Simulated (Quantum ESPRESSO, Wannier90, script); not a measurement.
# TB2J couplings of HfCo against self-consistent energies, part 2 of 2

Aim: exchange couplings of HfCo from a Wannier model, and a test of them on the energies of other orders.

Quantum ESPRESSO, Wannier90 and TB2J; PBE, plane waves, collinear spins.

So far. Step 2 (Self-consistent run): The run ends ferromagnetic, in the typed pattern. Step 7 (Couplings by TB2J, mesh 7×7×7): A run on the coarser mesh 5×5×5 gave 4.06 meV for the first shell, so the couplings aren't converged in the mesh.

## 8. Order with parallel moments +

Level of this step: PBE plane-wave DFT, collinear spins, PseudoDojo norm-conserving scalar-relativistic potentials (Quantum ESPRESSO).

Each order is converged on its own, with no rigid moments, to test what the couplings predict.

order.in

```
&control
  calculation = 'scf', prefix = 'w', outdir = './tmp', pseudo_dir = './pseudo'
/
&system
  ibrav = 0, nat = 2, ntyp = 2
  ecutwfc = 82
  occupations = 'smearing', smearing = 'fd', degauss = 0.003675
  nspin = 2
  starting_magnetization(2) = 0.176
/
&electrons
  conv_thr = 1e-07, mixing_beta = 0.25, mixing_mode = 'local-TF', electron_maxstep = 100
/
CELL_PARAMETERS angstrom
 3.16400000 0.00000000 0.00000000
 0.00000000 3.16400000 0.00000000
 0.00000000 0.00000000 3.16400000
ATOMIC_SPECIES
 Hf 1.0 Hf.upf
 Co 1.0 Co.upf
ATOMIC_POSITIONS crystal
 Hf 0.50000000 0.50000000 0.50000000
 Co 0.00000000 0.00000000 0.00000000
K_POINTS automatic
 10 10 10 0 0 0
```

Launch:

```
$ OMP_NUM_THREADS=1 mpirun -n 4 pw.x -nk 4 -in order.in > order.out
```

What it wrote:

```text
[excerpt: banner, timings and solver notes left out]
[banner, memory and clock lines left out]
     bravais-lattice index     =            0
     lattice parameter (alat)  =       5.9791  a.u.
     unit-cell volume          =     213.7500 (a.u.)^3
     number of atoms/cell      =            2
     number of atomic types    =            2
     number of electrons       =        29.00
[...]
xc contribution           =     -84.60159453 Ry
     ewald contribution        =    -260.19658251 Ry
     total magnetization       =     0.79 Bohr mag/cell
     absolute magnetization    =     1.11 Bohr mag/cell
     convergence has been achieved in  13 iterations
     XML data file, charge density, pseudopotentials, collected wavefunctions
                                        0.00s GPU  (    1142 calls)
                                        0.00s GPU  (    1142 calls)
[key lines of the parts left out:]
!    total energy              =    -418.95647104 Ry
the Fermi energy is    17.1015 ev
```

Elapsed: 20 s, on 4 MPI ranks of Arm Neoverse V2, shared host; 80 s of CPU time.

The typed signs were kept, and the largest moment is 0.95 μB.

## 9. Order antiferro q=(0,0,1/2) +−

The next order is run with the same settings on a mesh of roughly like spacing.

order.in

```
&control
  calculation = 'scf', prefix = 'w', outdir = './tmp', pseudo_dir = './pseudo'
/
&system
  ibrav = 0, nat = 4, ntyp = 3
  ecutwfc = 82
  occupations = 'smearing', smearing = 'fd', degauss = 0.003675
  nspin = 2
  starting_magnetization(2) = 0.176
  starting_magnetization(3) = -0.176
/
&electrons
  conv_thr = 1e-07, mixing_beta = 0.25, mixing_mode = 'local-TF', electron_maxstep = 100
/
CELL_PARAMETERS angstrom
 3.16400000 0.00000000 0.00000000
 0.00000000 3.16400000 0.00000000
 0.00000000 0.00000000 6.32800000
ATOMIC_SPECIES
 Hf 1.0 Hf.upf
 Co1 1.0 Co.upf
 Co2 1.0 Co.upf
ATOMIC_POSITIONS crystal
 Hf 0.50000000 0.50000000 0.25000000
 Hf 0.50000000 0.50000000 0.75000000
 Co1 0.00000000 0.00000000 0.00000000
 Co2 0.00000000 0.00000000 0.50000000
K_POINTS automatic
 10 10 5 0 0 0
```

What it wrote:

```text
[excerpt: banner, timings and solver notes left out]
[banner, memory and clock lines left out]
     bravais-lattice index     =            0
     lattice parameter (alat)  =       5.9791  a.u.
     unit-cell volume          =     427.4999 (a.u.)^3
     number of atoms/cell      =            4
     number of atomic types    =            3
     number of electrons       =        58.00
[...]
xc contribution           =    -169.19744126 Ry
     ewald contribution        =    -520.39316503 Ry
     total magnetization       =     0.00 Bohr mag/cell
     absolute magnetization    =     1.77 Bohr mag/cell
     convergence has been achieved in  14 iterations
     XML data file, charge density, pseudopotentials, collected wavefunctions
                                        0.00s GPU  (    1924 calls)
                                        0.00s GPU  (    1924 calls)
[key lines of the parts left out:]
!    total energy              =    -837.90809213 Ry
the Fermi energy is    17.0218 ev
```

It took 1.8 min on 4 MPI ranks.

The typed signs were kept, and the largest moment is 0.82 μB.

## 10. Order antiferro q=(1/2,1/2,1/2) +−

The next order is run with the same settings on a mesh of roughly like spacing.

This run holds the same structure in another cell (a 3.164 → 6.328 Å, b 3.164 → 4.475 Å, c 6.328 → 4.475 Å, α 90.0 → 60.0°, β 90.0 → 45.0°, γ 90.0 → 45.0°).

order.in: that of step 9 with these lines changed.

```diff
@@ -15,5 +15,5 @@
 CELL_PARAMETERS angstrom
- 3.16400000 0.00000000 0.00000000
- 0.00000000 3.16400000 0.00000000
- 0.00000000 0.00000000 6.32800000
+ 6.32800000 0.00000000 0.00000000
+ 3.16400000 3.16400000 0.00000000
+ 3.16400000 0.00000000 3.16400000
 ATOMIC_SPECIES
@@ -23,7 +23,7 @@
 ATOMIC_POSITIONS crystal
- Hf 0.50000000 0.50000000 0.25000000
- Hf 0.50000000 0.50000000 0.75000000
+ Hf 0.75000000 0.50000000 0.50000000
+ Hf 0.25000000 0.50000000 0.50000000
  Co1 0.00000000 0.00000000 0.00000000
- Co2 0.00000000 0.00000000 0.50000000
+ Co2 0.50000000 0.00000000 0.00000000
 K_POINTS automatic
- 10 10 5 0 0 0
+ 10 10 10 0 0 0
```

What it wrote:

```text
[excerpt: banner, timings and solver notes left out]
[banner, memory and clock lines left out]
     bravais-lattice index     =            0
     lattice parameter (alat)  =      11.9582  a.u.
     unit-cell volume          =     427.4999 (a.u.)^3
     number of atoms/cell      =            4
     number of atomic types    =            3
     number of electrons       =        58.00
[...]
xc contribution           =    -169.19988510 Ry
     ewald contribution        =    -520.39316503 Ry
     total magnetization       =    -0.00 Bohr mag/cell
     absolute magnetization    =     1.58 Bohr mag/cell
     convergence has been achieved in  12 iterations
     XML data file, charge density, pseudopotentials, collected wavefunctions
                                        0.00s GPU  (    1152 calls)
                                        0.00s GPU  (    1152 calls)
[key lines of the parts left out:]
!    total energy              =    -837.90976957 Ry
the Fermi energy is    16.9842 ev
```

Elapsed: 1.9 min, on 4 MPI ranks.

The typed signs were kept, and the largest moment is 0.73 μB.

## 11. Prediction against energy

With E = −Σ J e·e over ordered pairs, the couplings give each order's energy by summing J times the product of the signs. Wavevectors q are fractions of the reciprocal vectors of the primitive cell. Both columns are counted from the first order, in meV a magnetic atom.

```
                       order  largest moment (μB)  self-consistent  from the couplings
                     ferro +                 0.95              0.0                 0.0
    antiferro q=(0,0,1/2) +−                 0.82             33.0                16.8
antiferro q=(1/2,1/2,1/2) +−                 0.73             21.6                32.8
```

## 12. Outcome

```yaml
energy_of_antiferro_q_0_0_1_over_2_above_the_first_order: 33.0 meV self-consistent, 16.8 meV from the couplings
energy_of_antiferro_q_1_over_2_1_over_2_1_over_2_above_the_first_order: 21.6 meV self-consistent, 32.8 meV from the couplings
```

What this shows: For antiferro q=(0,0,1/2) +− the couplings predict 16.8 meV and the self-consistent runs give 33.0 meV, a ratio of 0.51. The moment changes from 0.95 to 0.82 μB, so the two orders aren't linked by a rigid rotation alone. For antiferro q=(1/2,1/2,1/2) +− the couplings predict 32.8 meV and the self-consistent runs give 21.6 meV, a ratio of 1.52. The moment changes from 0.95 to 0.73 μB, so the two orders aren't linked by a rigid rotation alone. Of the orders run, ferro + lies lowest. The couplings rank the two other orders the wrong way round. The couplings aren't converged in the mesh, so the ratios are rough. The couplings reach to 7.8 Å, describe small rotations about one state, and rest on the on-site splitting alone; TB2J also has known faults with misplaced Wannier centres. Other orders than these were not tried.

[Logs and program files are shortened in this print: banners, set-up blocks, solver, clock and traceback lines can be left out without a mark of their own.]

[Logs are printed without paths, hosts, clocks, repeated set-up lines and the standing remarks that a program may print on its own settings, such as how far it seeks lower states.]

[Hosts, paths, dates, database ids (printed as entryN), source tags and the programs' standing remarks are cut or masked in the printed files.]

[Where a cell is said to come from a database of computed structures, the database is the Materials Project.]

[Lattice constants of own cells that a recipe calls measured were typed without a cited source.]

[This study's Quantum ESPRESSO runs used version 7.5.]
